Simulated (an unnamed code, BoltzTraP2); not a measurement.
**Carriers in Cs2O**

Aim: where do the bands of Cs2O have their extrema, how heavy are electrons and holes, and what Seebeck coefficient follows?

Method: DFT LDA, scalar-relativistic, plane waves, PAW, in the unnamed code.

## Step 1: Set-up

It takes space group R-3m (No. 166, trigonal). The conventional cell has a = 4.256 Å, b = 4.256 Å, c = 18.990 Å, α = 90.00°, β = 90.00°, γ = 120.00°. Nearest to Cs lie 3 O at 2.86 Å. O has 6 Cs at 2.86 Å nearest. Farther neighbours and most contacts between anions are not listed.

## Step 2: A first look on a coarse mesh

A coarse mesh with broad smearing shows cheaply whether there is a gap and how far the cell is from rest. The later settings follow from it.

File input.yaml:

```yaml
crystal:
  lattice:
    - [2.128, 1.228601, 6.33]
    - [-2.128, 1.228601, 6.33]
    - [0.0, -2.457203, 6.33]
  atoms:
    - { symbol: Cs, position: [0.256, 0.256, 0.256] }
    - { symbol: Cs, position: [0.744, 0.744, 0.744] }
    - { symbol: O, position: [1.0, 0.0, 0.0] }
kpoints:
  mp_grid: { grid: [6, 6, 6] }
hamiltonian:
  xc: lda
scf:
  occupations: { method: gaussian, width: 0.1 }
output:
  forces: true
  stress: true
  eigenvalues: true
```

Started as:

```console
dft run input.yaml --threads 2 --pin off --max-ram 5120MiB --backend cpu --events-out ev --progress --plain --runs-dir out
```

Numbers of over 12 decimals in the logs are rounded to 6 here.

The program printed:

```text
basis.fft_grid_basis auto: the FFT boxes are laid along the combinations [[1, 0, -1], [0, 1, -1], [0, 0, 1]] of the cell's own vectors, 4.256, 4.256 and 6.790 Å long. The dense box has 30×30×48 points. Along the cell's own vectors, as sized, it would have 48×48×48, 2.56 times as many. Of the 12 symmetry operations that the crystal satisfies within crystal.symmetry.tolerance (time reversal apart; of a slab, those that [...]
Engine: dft, aarch64-unknown-linux-gnu
Pseudopotentials: kind: paw
Pseudopotential: Cs, paw, valence charge 9, recommended cutoff 420 eV (normal), Cs.paw
Pseudopotential: O, paw, valence charge 6, recommended cutoff 420 eV (normal), O.paw
Functional definition: SPW92
  exchange = slater_x
  correlation = pw_c
Crystal: 3 atoms, lattice volume = 99.297 Å³
Basis set: ecut = 420 eV, 1941 PW (Γ), FFT grids on a1−a3, a2−a3, a3
Bands: 16, of which v1, the nominal top of the filled ones, is band 12 counted from 1 (11 counted from 0)
Symmetry: 12 space group operations
Space group: R-3m (ITA 166), of the structure as read, at distance tolerance 4.6e-5 Å
k-points: 32 of 216
Non-local potential: Cs, projectors of the file, l = 0: 3, l = 1: 2, l = 2: 2, l = 3: 2
Non-local potential: O, projectors of the file, l = 0: 2, l = 1: 2, l = 2: 1
PAW form: soft (Blöchl's): semilocal exchange-correlation on the pseudo side does not see the compensation charge
PAW frozen core: Cs, regenerated for the run's functional, and the local potential with it (the file was generated under x = pbe(κ = 0.804, μ = 0.219515), c = pbe(β = 0.066725))
PAW frozen core: O, regenerated for the run's functional, and the local potential with it (the file was generated under x = pbe(κ = 0.804, μ = 0.219515), c = pbe(β = 0.066725))
PAW one-centre angular grid: Cs, 194 points (default); XC on 64 Gauss nodes
PAW one-centre angular grid: O, 110 points (default); XC on 64 Gauss nodes
Initial density: superposition of atomic densities (neutral atoms: chi_scale 0, normalization atom), corrected by the library's trained network
Initial wavefunctions: pseudopotential atomic-orbital guess
Functional: x = slater, c = lda
SCF iter   1: F=—  HF=-11565.895877 eV  |F-HF|=—  |Δ(HF+E_count)|=         —  Δρ=1.57e-2  dr2=3.32e-1  ethr=1.77e-3  ⟨swp⟩=7.0  Hψ=2961  notcnv=0
preconditioner: auto → none  [insulator: Δε(μ)=0.567 eV  Ē_g=9.877 eV  σ=0.100 eV  W_gap=1.00  n_scr=16 (ndim 8)  ℏωp=16.7 eV  f_vac=0.046  D(μ)=0.00/eV (n_scr^D=0)  ε∞_Penn≈3.8]
SCF iter   2: F=—  HF=-11566.023855 eV  |F-HF|=—  |Δ(HF+E_count)|=   1.28e-1  Δρ=2.98e-2  dr2=1.00e0  ethr=1.38e-3  ⟨swp⟩=2.5  Hψ=1235  notcnv=0  recentre
SCF iter   3: F=—  HF=-11565.842536 eV  |F-HF|=—  |Δ(HF+E_count)|=   1.81e-1  Δρ=2.00e-3  dr2=2.37e-3  ethr=1.38e-3  ⟨swp⟩=2.1  Hψ=1183  notcnv=0
SCF iter   4: F=—  HF=-11565.842219 eV  |F-HF|=—  |Δ(HF+E_count)|=   3.18e-4  Δρ=1.05e-3  dr2=1.26e-3  ethr=9.88e-6  ⟨swp⟩=2.0  Hψ=1018  notcnv=0
SCF iter   5: F=—  HF=-11565.841992 eV  |F-HF|=—  |Δ(HF+E_count)|=   2.27e-4  Δρ=3.67e-4  dr2=1.74e-4  ethr=5.25e-6  ⟨swp⟩=2.5  Hψ=732  notcnv=0
SCF iter   6: F=—  HF=-11565.841962 eV  |F-HF|=—  |Δ(HF+E_count)|=   2.98e-5  Δρ=5.05e-5  dr2=2.74e-6  ethr=7.27e-7  ⟨swp⟩=2.0  Hψ=604  notcnv=0
SCF iter   7: F=—  HF=-11565.841962 eV  |F-HF|=—  |Δ(HF+E_count)|=   9.74e-8  Δρ=6.33e-6  dr2=8.12e-8  ethr=4.17e-10  ⟨swp⟩=4.4  Hψ=2587  notcnv=0
SCF iter   8: F=-11565.841962 eV  HF=-11565.841962 eV  |F-HF|=1.19e-8  |Δ(HF+E_count)|=   1.67e-8  Δρ=2.30e-6  dr2=1.38e-8  ethr=3.38e-10  ⟨swp⟩=3.0  Hψ=2040  notcnv=0
SCF 1 converged in 8 iterations: F = -11565.841962 eV  dr2 = 1.38e-8
  greatest PAW one-centre occupation: 0.930 electrons in one spin orbital (limit 2), on the Cs atom at site 1 (counted from 0), in its partial waves of l = 0
SCF converged after 8 iterations
Free energy (F): -11565.841962 eV
Harris-Foulkes:  -11565.841962 eV  (|F-HF|=1.19e-8)
Internal energy: -11565.841962 eV  (E = F + TS)
E sigma→0 (E₀):  -11565.841962 eV
Fermi energy:    6.332111 eV
--- Per-component energies (eV) ---
  E_band       = -73.793347
  E_kinetic    = 459.538935
  E_local      = -957.644472  (includes V_loc(G=0)·N_el)
  E_nonlocal   = 115.447334
  E_hartree    = 370.034502
  E_xc         = -420.013083
  E_vxc        = -349.023517  (∫ρ·V_xc dr)
  E_paw        = -9952.165382  (= ΣΔE_a)
  E_vpaw       = -82.179200  (= ΣTr[D̂ρ^β])
  E_aug_tail   = 0.002393  (compensation charges beyond the density's cutoff)
  E_ewald      = -1181.680222
  E_core_change = 0.638034  (= ΣΔE_core)
  E_smearing   = -0.000000  (= −TS)
  E_closure    = 0.000000  (closes the sum)
  Σ components = -11565.841962   (vs F -11565.841962, Δ=0.00e0)
--- Forces (eV/Å), atoms counted from 1 ---
  atom   1  Cs    -0.00000000    -0.00000001     0.25492385
  atom   2  Cs    -0.00000000     0.00000001    -0.25492385
  atom   3  O      0.00000000    -0.00000000    -0.00000000
  max |Σ_I F_I| component: 5.55e-17 eV/Å
--- Stress (GPa, compression-positive) ---
       -2.451024       0.000000       0.000000
        0.000000      -2.451024      -0.000000
        0.000000      -0.000000      -1.582788
  P = ⅓ Tr σ = -2.1616 GPa (-21.616 kbar)
--- Band table (eV; the first three rows and the last of 32) ---
  k-point 0: bands = [... 8 lower, -1.5515, 4.8758, 5.2202, 5.2202, 6.7971, 9.3686, 10.5657, 10.5657]
  k-point 1: bands = [... 8 lower, -1.6408, 5.0614, 5.2373, 5.3299, 7.5201, 9.4534, 10.0763, 10.7996]
  k-point 2: bands = [... 8 lower, -1.9043, 5.2207, 5.5214, 5.6752, 8.2861, 9.3375, 10.0847, 10.2271]
  k-point 31: bands = [... 8 lower, -1.8233, 4.8396, 5.2452, 5.2452, 8.2550, 8.8185, 10.2658, 11.0570]
```

Wall time 1.9 s (2 threads of Arm Neoverse V2, shared host); peak memory 0.34 GiB; 3.5 s of CPU time.

This step gave:

* free energy: -11565.8420 eV
* pressure: -2.162 GPa
* energy per atom: -3855.2807 eV
* volume per atom: 33.10 Å³
* VBM k: 0, 0, -0.5
* CBM k: 0, 0, 0
* gap on the ground-state mesh: 0.9417 eV
* direct gap on the ground-state mesh: 1.577 eV

Force by atom:

| atom | x (eV/Å) | y (eV/Å) | z (eV/Å) | size |
| --- | --- | --- | --- | --- |
| Cs1 | 0.000 | 0.000 | 0.255 | 0.255 |
| Cs2 | 0.000 | 0.000 | -0.255 | 0.255 |
| O3 | 0.000 | 0.000 | 0.000 | 0.000 |

The cell starts stretched (-2.2 GPa), and the mesh shows a gap of 0.94 eV.

## Step 3: Relaxing the structure

Gaps and masses hang on the geometry, which is therefore relaxed at this level first.

input.yaml, the sections that differ from step 2:

```yaml
kpoints:
  mp_grid: { grid: [9, 9, 9] }
scf:
  occupations: { method: gaussian, width: 0.02 }
output:
  forces: true
  stress: true
  eigenvalues: true
  write_density: true
  write_potential: true
  elf: true
  volumetric_format: npy
relax:
  adjacent_minimum: "off"
  f_tol: 0.005
  max_steps: 80
  cell: { stress_tol: 0.05 }
# crystal, hamiltonian: as in step 2
```

The program printed:

```text
[...]
Crystal: 3 atoms, lattice volume = 99.297 Å³
Basis set: ecut = 420 eV, 1941 PW (Γ), FFT grids on a1−a2, a2, −a2+a3
Bands: 16, of which v1, the nominal top of the filled ones, is band 12 counted from 1 (11 counted from 0)
Symmetry: 12 space group operations
[...]
k-points: 85 of 729
[...]
SCF iter   1: F=—  HF=-11565.895685 eV  |F-HF|=—  |Δ(HF+E_count)|=         —  Δρ=1.57e-2  dr2=3.31e-1  ethr=1.77e-3  ⟨swp⟩=7.6  Hψ=8503  notcnv=0
[...]
SCF iter   8: F=-11565.842043 eV  HF=-11565.842043 eV  |F-HF|=1.21e-8  |Δ(HF+E_count)|=   1.96e-8  Δρ=2.39e-6  dr2=1.41e-8  ethr=3.80e-10  ⟨swp⟩=5.9  Hψ=8382  notcnv=0
SCF 1 converged in 8 iterations: F = -11565.842043 eV  dr2 = 1.41e-8
[...]
relax step   1: F+E_penalty+E_count = -11565.84204320 eV  Δ(F+E_penalty+E_count) = +0.000e0 eV  max|allowed force component| = 2.549e-1 eV/Å  Δτ_max = 0.0000 Å  P = -2.161 GPa  Ω = 99.297 Å³  (8 SCF iters, dr2 threshold 1.00e-7 eV, accepted)
Crystal: 3 atoms, lattice volume = 91.822 Å³
Basis set: ecut = 420 eV, 1785 PW (Γ), FFT grids on a1−a2, a2, −a2+a3
[...]
iter 1 solved again at ethr=1.54e-3 eV; its pass at ethr=3.10e-3 eV (dr2=3.71e-1 eV) is discarded
[...]
SCF iter   7: F=-11565.753836 eV  HF=-11565.753837 eV  |F-HF|=2.18e-8  |Δ(HF+E_count)|=   7.23e-8  Δρ=7.72e-6  dr2=4.34e-8  ethr=1.25e-9  ⟨swp⟩=9.2  Hψ=10470  notcnv=0
SCF 2 converged in 7 iterations: F = -11565.753836 eV  dr2 = 4.34e-8
[...]
relax step   2: F+E_penalty+E_count = -11565.75383648 eV  Δ(F+E_penalty+E_count) = +8.821e-2 eV  max|allowed force component| = 9.148e-1 eV/Å  Δτ_max = 0.1711 Å  P = +2.884 GPa  Ω = 91.822 Å³  energy of the carried Pulay correction = +8.151e-3 eV  (7 SCF iters, dr2 threshold 3.00e-7 eV, rejected (line search))
Crystal: 3 atoms, lattice volume = 94.235 Å³
Basis set: ecut = 420 eV, 1827 PW (Γ), FFT grids on a1−a2, a2, −a2+a3
[...]
SCF iter  10: F=-11565.902603 eV  HF=-11565.902603 eV  |F-HF|=5.46e-12  |Δ(HF+E_count)|=    0.00e0  Δρ=6.56e-8  dr2=4.56e-12  ethr=1.00e-12  ⟨swp⟩=5.6  Hψ=5854  notcnv=0
SCF 3 converged in 10 iterations: F = -11565.902603 eV  dr2 = 4.56e-12
relax step   3: F+E_penalty+E_count = -11565.90260348 eV  Δ(F+E_penalty+E_count) = -6.056e-2 eV  max|allowed force component| = 4.057e-2 eV/Å  Δτ_max = 0.0044 Å  P = -0.925 GPa  Ω = 94.235 Å³  energy of the carried Pulay correction = +5.450e-3 eV  (10 SCF iters, accepted)
[...]
relax step   4: F+E_penalty+E_count = -11565.92644751 eV  Δ(F+E_penalty+E_count) = -2.384e-2 eV  max|allowed force component| = 1.036e-2 eV/Å  Δτ_max = 0.0311 Å  P = +0.104 GPa  Ω = 89.284 Å³  energy of the carried Pulay correction = +1.106e-2 eV  (7 SCF iters, dr2 threshold 3.00e-7 eV, accepted)
[...]
relax step   5: F+E_penalty+E_count = -11565.92882880 eV  Δ(F+E_penalty+E_count) = -2.381e-3 eV  max|allowed force component| = 1.696e-2 eV/Å  Δτ_max = 0.0067 Å  P = +0.132 GPa  Ω = 89.445 Å³  energy of the carried Pulay correction = +1.088e-2 eV  (5 SCF iters, dr2 threshold 3.00e-7 eV, accepted)
[...]
relax step   6: F+E_penalty+E_count = -11565.92992989 eV  Δ(F+E_penalty+E_count) = -1.101e-3 eV  max|allowed force component| = 4.892e-3 eV/Å  Δτ_max = 0.0104 Å  P = +0.002 GPa  Ω = 90.187 Å³  energy of the carried Pulay correction = +1.002e-2 eV  (6 SCF iters, dr2 threshold 3.00e-7 eV, accepted)
[...]
relax step   7: F+E_penalty+E_count = -11565.92977916 eV  Δ(F+E_penalty+E_count) = +1.507e-4 eV  max|allowed force component| = 2.680e-3 eV/Å  Δτ_max = 0.0039 Å  P = +0.008 GPa  Ω = 90.349 Å³  energy of the carried Pulay correction = +9.832e-3 eV  (7 SCF iters, accepted)
[...]
relax step   8: F+E_penalty+E_count = -11565.92505184 eV  Δ(F+E_penalty+E_count) = +4.727e-3 eV  max|allowed force component| = 2.219e-3 eV/Å  Δτ_max = 0.0000 Å  P = -0.091 GPa  Ω = 90.349 Å³  stress off target by 1.27e-1 GPa  SCF on the basis re-selected at this cell (its energy is not comparable with the rows above)  (7 SCF iters)
[...]
relax step   9: F+E_penalty+E_count = -11565.92581073 eV  Δ(F+E_penalty+E_count) = -7.589e-4 eV  max|allowed force component| = 3.109e-3 eV/Å  Δτ_max = 0.0035 Å  P = -0.003 GPa  Ω = 89.883 Å³  energy of the carried Pulay correction = +5.205e-4 eV  (6 SCF iters, dr2 threshold 4.05e-8 eV, accepted)
[...]
SCF iter   7: F=-11565.925327 eV  HF=-11565.925327 eV  |F-HF|=1.27e-11  |Δ(HF+E_count)|=  5.09e-11  Δρ=4.79e-8  dr2=2.40e-12  ethr=1.00e-12  ⟨swp⟩=4.0  Hψ=6980  notcnv=0
SCF 10 converged in 7 iterations: F = -11565.925327 eV  dr2 = 2.40e-12
relax step  10: F+E_penalty+E_count = -11565.92532672 eV  Δ(F+E_penalty+E_count) = +4.840e-4 eV  max|allowed force component| = 3.163e-3 eV/Å  Δτ_max = 0.0000 Å  P = -0.009 GPa  Ω = 89.883 Å³  stress off target by 9.89e-3 GPa  SCF on the basis re-selected at this cell (its energy is not comparable with the rows above)  (7 SCF iters)
[...]
SCF converged after 7 iterations
Free energy (F): -11565.925327 eV
[...]
Internal energy: -11565.925327 eV  (E = F + TS)
E sigma→0 (E₀):  -11565.925327 eV
Fermi energy:    7.336356 eV
[...]
--- Forces (eV/Å), atoms counted from 1 ---
  atom   1  Cs    -0.00000000    -0.00000000     0.00316346
  atom   2  Cs     0.00000000     0.00000000    -0.00316346
  atom   3  O      0.00000000     0.00000000     0.00000000
  max |Σ_I F_I| component: 1.45e-19 eV/Å
--- Stress (GPa, compression-positive) ---
       -0.009891       0.000000       0.000000
        0.000000      -0.009891      -0.000000
        0.000000      -0.000000      -0.007169
  P = ⅓ Tr σ = -0.0090 GPa (-0.090 kbar)
--- Band table (eV; the first three rows and the last of 85) ---
  k-point 0: bands = [... 8 lower, -0.4572, 5.6753, 6.0158, 6.0158, 7.9993, 10.3972, 12.0069, 12.0069]
  k-point 1: bands = [... 8 lower, -0.4846, 5.8224, 5.9702, 6.0750, 8.4204, 10.4493, 11.5594, 12.1003]
  k-point 2: bands = [... 8 lower, -0.5985, 5.9068, 6.2078, 6.2451, 9.0665, 10.6489, 10.9827, 11.5336]
  k-point 84: bands = [... 8 lower, -0.5297, 5.7826, 6.0757, 6.0884, 9.2428, 10.1172, 10.8503, 11.9906]
--- Relaxed structure (8 steps of the walk, 7 accepted, 2 SCFs on fresh bases) ---
  F+E_penalty+E_count = -11565.92532672 eV   max|allowed force component| = 3.163e-3 eV/Å   (the final SCF, on the basis selected at the relaxed cell)
  cell:  # Å, volume = 89.8832 Å³
    - [2.002143, 1.155938, 6.472878]
    - [-2.002143, 1.155938, 6.472878]
    - [0, -2.311876, 6.472878]
  atoms:
    - { symbol: Cs, position: [0.255508, 0.255508, 0.255508] }
    - { symbol: Cs, position: [0.744492, 0.744492, 0.744492] }
    - { symbol: O, position: [1.0, 5.551115123125783e-17, -5.551115123125783e-17] }
```

Wall time 42 s (2 threads); peak memory 0.43 GiB; 83 s of CPU time.

The steps of the relaxation:

| step | energy less that of the first step (eV) | largest force component (eV/Å) | pressure (GPa) | volume (Å³) |
| --- | --- | --- | --- | --- |
| 1 | 0.0000 | 0.2549 | -2.16 | 99.30 |
| 2 | 0.0882 | 0.9148 | 2.88 | 91.82 |
| 3 | -0.0606 | 0.0406 | -0.93 | 94.24 |
| 4 | -0.0844 | 0.0104 | 0.10 | 89.28 |
| 5 | -0.0868 | 0.0170 | 0.13 | 89.44 |
| 6 | -0.0879 | 0.0049 | 0.00 | 90.19 |
| 7 | -0.0877 | 0.0027 | 0.01 | 90.35 |
| 8* | -0.0830 | 0.0022 | -0.09 | 90.35 |
| 9 | -0.0838 | 0.0031 | 0.00 | 89.88 |
| 10* | -0.0833 | 0.0032 | -0.01 | 89.88 |

Relaxation steps marked * repeat the geometry before them on a plane-wave basis chosen anew for their cell, so energy and pressure can jump there. Relaxation step 2 was tried and not accepted.

Forces are held to the 12 operations that the run works with; a distortion that breaks them can't arise in this run.

| conventional cell, symmetrised | before | after | change |
| --- | --- | --- | --- |
| a (Å) | 4.256 | 4.004 | -5.9 % |
| b (Å) | 4.256 | 4.004 | -5.9 % |
| c (Å) | 18.990 | 19.419 | +2.3 % |
| volume (Å³/atom) | 33.10 | 29.96 | -9.5 % |

Final coordinates:

```cif
data_structure
_symmetry_space_group_name_H-M 'P 1'
_symmetry_Int_Tables_number 1
_cell_length_a 6.8733
_cell_length_b 6.8733
_cell_length_c 6.8733
_cell_angle_alpha 33.871
_cell_angle_beta 33.871
_cell_angle_gamma 33.871
_cell_volume 89.88
loop_
_atom_site_label
_atom_site_type_symbol
_atom_site_fract_x
_atom_site_fract_y
_atom_site_fract_z
_atom_site_occupancy
Cs1 Cs 0.25551 0.25551 0.25551 1
Cs2 Cs 0.74449 0.74449 0.74449 1
O3 O 0.00000 0.00000 0.00000 1
```

This step gave:

- free energy: -11565.9253 eV
- pressure: -0.008984 GPa
- energy per atom: -3855.3084 eV
- volume per atom: 29.96 Å³
- VBM k: 0, 0, 0.4444
- gap on the ground-state mesh: 1.326 eV
- direct gap on the ground-state mesh: 1.984 eV

ELF in the ac plane of the conventional cell at fractional y = 0.000, with atoms of Cs and O within 0.2 Å of it. It is the smooth field of the valence electrons, not physical close to the nuclei.

Ten even steps from '0' (0.01) to '9' (0.86), each cell a mean:
```
88752122113688
43113689852123
00025789863100
10001123210000
87753100024678
46998400169985
46995200137985
76521233211357
00001122210000
00024566653100
00135778764200
00001112110000
00011233321000
00136788875200
00013455442100
10001122210001
88641123212578
25896200148973
67997400158996
66542000012456
00001344321000
00025899874100
54212578642235
68862111114787
```
Columns run along a (4.0 Å), rows up along c (19.4 Å), edges of the conventional cell, whose origin can differ from the input's. Atoms in or near the plane, at fractional coordinates: Cs at (0.00, 0.26), Cs at (0.00, 0.74), O at (0.00, 0.00).

Valence density in the ac plane of the conventional cell at fractional y = 0.000, with atoms of Cs and O within 0.2 Å of it. It is the smooth field of the valence electrons, not physical close to the nuclei.

Values in e/Å³, 24 rows by 14 columns, each cell a mean:
```
3.4 2.2 0.9 0.3 0.1 0.1 0.1 0.1 0.1 0.1 0.2 0.5 1.4 2.8
0.2 0.1 0.1 0.1 0.2 0.3 0.4 0.4 0.3 0.2 0.1 0.1 0.1 0.1
0.0 0.0 0.0 0.1 0.1 0.2 0.3 0.3 0.2 0.2 0.1 0.1 0.0 0.0
0.0 0.0 0.0 0.0 0.0 0.0 0.1 0.1 0.1 0.0 0.0 0.0 0.0 0.0
0.4 0.4 0.3 0.1 0.1 0.0 0.0 0.0 0.0 0.0 0.1 0.2 0.3 0.4
0.6 0.9 1.0 0.7 0.3 0.1 0.0 0.0 0.1 0.2 0.4 0.9 1.0 0.8
0.6 0.9 1.0 0.7 0.3 0.1 0.1 0.1 0.1 0.2 0.4 0.9 1.0 0.8
0.5 0.4 0.3 0.2 0.1 0.1 0.1 0.2 0.1 0.1 0.1 0.2 0.3 0.4
0.0 0.0 0.0 0.1 0.1 0.2 0.2 0.2 0.2 0.1 0.1 0.1 0.0 0.0
0.0 0.0 0.0 0.1 0.2 0.3 0.3 0.4 0.3 0.2 0.1 0.1 0.0 0.0
0.0 0.0 0.0 0.1 0.1 0.2 0.3 0.3 0.2 0.2 0.1 0.1 0.0 0.0
0.0 0.0 0.0 0.0 0.0 0.0 0.1 0.1 0.1 0.0 0.0 0.0 0.0 0.0
0.0 0.0 0.0 0.0 0.0 0.1 0.1 0.1 0.1 0.1 0.0 0.0 0.0 0.0
0.0 0.0 0.0 0.1 0.1 0.2 0.3 0.3 0.3 0.2 0.1 0.1 0.0 0.0
0.0 0.0 0.0 0.1 0.1 0.2 0.3 0.3 0.3 0.2 0.1 0.1 0.0 0.0
0.1 0.1 0.1 0.1 0.1 0.1 0.2 0.2 0.2 0.1 0.1 0.1 0.1 0.1
0.7 0.6 0.4 0.2 0.1 0.1 0.1 0.1 0.1 0.1 0.2 0.3 0.5 0.6
0.4 0.8 1.1 0.8 0.3 0.1 0.1 0.1 0.1 0.2 0.5 1.0 1.0 0.6
0.8 0.9 0.9 0.6 0.2 0.1 0.0 0.0 0.1 0.1 0.4 0.7 0.9 0.9
0.3 0.2 0.2 0.1 0.1 0.0 0.0 0.0 0.0 0.0 0.1 0.1 0.2 0.2
0.0 0.0 0.0 0.0 0.0 0.1 0.1 0.1 0.1 0.1 0.0 0.0 0.0 0.0
0.0 0.0 0.0 0.1 0.1 0.2 0.3 0.3 0.3 0.2 0.1 0.1 0.0 0.0
0.3 0.2 0.2 0.1 0.2 0.2 0.3 0.3 0.3 0.2 0.1 0.1 0.2 0.3
4.8 3.2 1.2 0.4 0.2 0.1 0.1 0.1 0.1 0.1 0.2 0.6 1.9 4.0
```
Columns run along a (4.0 Å), rows up along c (19.4 Å), edges of the conventional cell, whose origin can differ from the input's. Atoms in or near the plane, at fractional coordinates: Cs at (0.00, 0.26), Cs at (0.00, 0.74), O at (0.00, 0.00).

Electrostatic potential energy in the ac plane of the conventional cell at fractional y = 0.000, with atoms of Cs and O within 0.2 Å of it. With pseudopotentials it is smooth inside the atoms' cores, unlike the true potential.

Values in eV, 24 rows by 14 columns, each cell a mean:
```
-11  -7   4  11  10   9   8   7   8   9  11  10  -1  -9
 11  11  10   9   6   4   1   0   2   5   8  10  11  11
  9   9   9   8   6   5   3   3   4   6   7   8   9   9
  8   8   8   8   8   8   8   8   8   8   8   8   8   8
 -2   0   3   6   7   8   9   9   8   8   7   5   1  -1
-16 -17 -17  -9   2   7   8   9   8   5  -2 -13 -17 -17
-15 -17 -17  -9   3   8  10  10   9   6  -2 -14 -17 -16
 -3  -1   3   7   9  11  12  12  11  11   9   5   1  -2
  9   9  10  10  10  10   9   9   9  10  10  10   9   9
  9   9   9   8   6   4   1   0   2   5   7   8   9   9
  9   9   8   8   6   5   3   3   4   6   7   8   8   9
  9   9   9   9   8   8   8   8   8   8   8   9   9   9
  9   9   9   8   8   8   7   7   7   8   8   9   9   9
  9   9   8   7   6   4   2   1   3   5   7   8   8   9
  9   9   9   8   7   5   3   2   4   6   7   9   9   9
  9   9   9  10  10  10  10  10  10  10  10  10   9   9
 -8  -6  -2   5   9  11  11  12  11  10   7   2  -4  -7
-14 -16 -18 -12   1   7   9  10   9   6  -4 -16 -18 -15
-17 -17 -14  -5   4   7   8   9   8   6   0 -10 -16 -17
  3   4   5   7   8   8   9   9   8   8   7   6   5   3
  9   9   8   8   8   8   7   7   7   8   8   8   8   9
 10  10   9   8   6   4   2   1   3   5   7   8   9  10
 11  11  11   9   7   4   2   1   3   6   8  10  11  11
-16 -13   0  11  11  10   8   8   9  10  11   9  -6 -15
```
Columns run along a (4.0 Å; values clipped at the 3rd and 97th percentile), rows up along c (19.4 Å), edges of the conventional cell, whose origin can differ from the input's. Atoms in or near the plane, at fractional coordinates: Cs at (0.00, 0.26), Cs at (0.00, 0.74), O at (0.00, 0.00).

(Part 1 of 3 ends here.)

[Launcher and loader lines and one remark on files are left out of these logs.]

[Logs are printed without paths, hosts, clocks, repeated set-up lines and the standing remarks that a program may print on its own settings, such as how far it seeks lower states.]

[Hosts, paths, dates, database ids (printed as entryN), source tags and the programs' standing remarks are cut or masked in the printed files.]
